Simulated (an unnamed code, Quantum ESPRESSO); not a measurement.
## ZnO (wurtzite): bulk modulus from a few volumes

How stiff is wurtzite ZnO under hydrostatic load? Each row relaxes cell and atoms at a set pressure. The real crystal leaves this structure near 10.1 GPa (pmc:4865855), so the highest rows describe a metastable cell.

Calculated with the unnamed code, PBEsol, PAW files of the set soft_1, cutoff 600 eV, Fermi–Dirac smearing 0.02 eV, k-mesh 10×10×6, no spin polarisation, no spin-orbit coupling.

Reference cell, relaxed at zero pressure with PBEsol (P6_3mc): a = 3.2308 Å, b = 3.2308 Å, c = 5.2153 Å, α = 90.00°, β = 90.00°, γ = 120.00°.

```
atom       x       y       z
  Zn  0.3333  0.6667  0.9995
  Zn  0.6667  0.3333  0.4995
   O  0.6667  0.3333  0.1206
   O  0.3333  0.6667  0.6206
```

```
V (Å³/atom)    V/V0  P (GPa)  E − E0 (meV/atom)
    12.1375  1.0298   −3.997                4.5
    11.4147  0.9685    4.996                5.6
    10.8207  0.9181   15.001               41.8
    10.5762  0.8973   19.998               68.5
    10.1582  0.8619   30.000              133.3
```

V0 = 11.7863 Å³ an atom, where the residual pressure P0 is 0.000 GPa. **Question.** Fit the Birch–Murnaghan law and give the pressure and the energy at V = 11.0971 Å³ an atom, a row left out above.

With the Eulerian strain f = ½[(V0/V)^(2/3) − 1] and F = (P − P0)/[3f(1 + 2f)^(5/2)], the third-order law is the line F = B0 + (3/2) B0 (B′ − 4) f.

```csv
f,F (GPa)
0.05209,149.84
0.03745,148.61
0.02932,147.90
0.01079,146.27
−0.00969,144.36
```

A straight line through the 5 rows: the means are 0.02399 for f and 147.4 for F, Σ(Δx)² = 0.002308 and ΣΔxΔy = 0.2048, so the slope is 0.2048/0.002308 = 88.752 and the intercept 147.4 − (88.752)(0.02399) = 145.27.

Hence B0 = 145.3 GPa and B′ = 4 + (88.8)/(1.5 × 145.3) = 4.41. For the withheld volume f = 0.02049, F = 147.09 GPa and P = 10.00 GPa. The run itself gives 10.00 GPa, so the estimate misses by 0.00 GPa, a rounding's worth.

Integrating the same law gives E − E0 = (9/2) B0 V0 f²[1 + (B′ − 4) f] + P0(V0 − V), with 1 GPa Å³ = 6.2415 meV: 20.4 meV an atom. The run itself gives 20.4 meV, so the estimate misses by 0.0 meV, a rounding's worth.

The same fit over all rows at other levels or in other programs gives B0 = 148 GPa with PBEsol (Quantum ESPRESSO, GBRV).

Measured volume: 11.896 Å³ an atom (The Canadian Mineralogist 23 647 1985, 293 K), so V0 is −0.9 % off. A stiffness follows the volume as d ln B/d ln V = −B′, which moves B0 by about −4 % when it is taken at the measured volume.

The calculation is for a static lattice, while measurements hold thermal and zero-point motion.

Wall times in the study that this comes from, which may hold more runs than are used here (PBEsol, ZnO, 4 atoms, k-mesh 10×10×6), on shared hosts:

| program | run | cutoff | hardware | runs | wall time |
| --- | --- | --- | --- | --- | --- |
| unnamed code | cell relaxation | 600 eV | 4 threads of Arm Neoverse V1 | 1 | 12 s |
| unnamed code | cell relaxation and bands | 600 eV | 4 threads of Arm Neoverse V1 | 7 | 13 to 27 s each |

[Logs are printed without paths, hosts, clocks, repeated set-up lines and the standing remarks that a program may print on its own settings, such as how far it seeks lower states.]

[This study's Quantum ESPRESSO runs used version 7.5.]
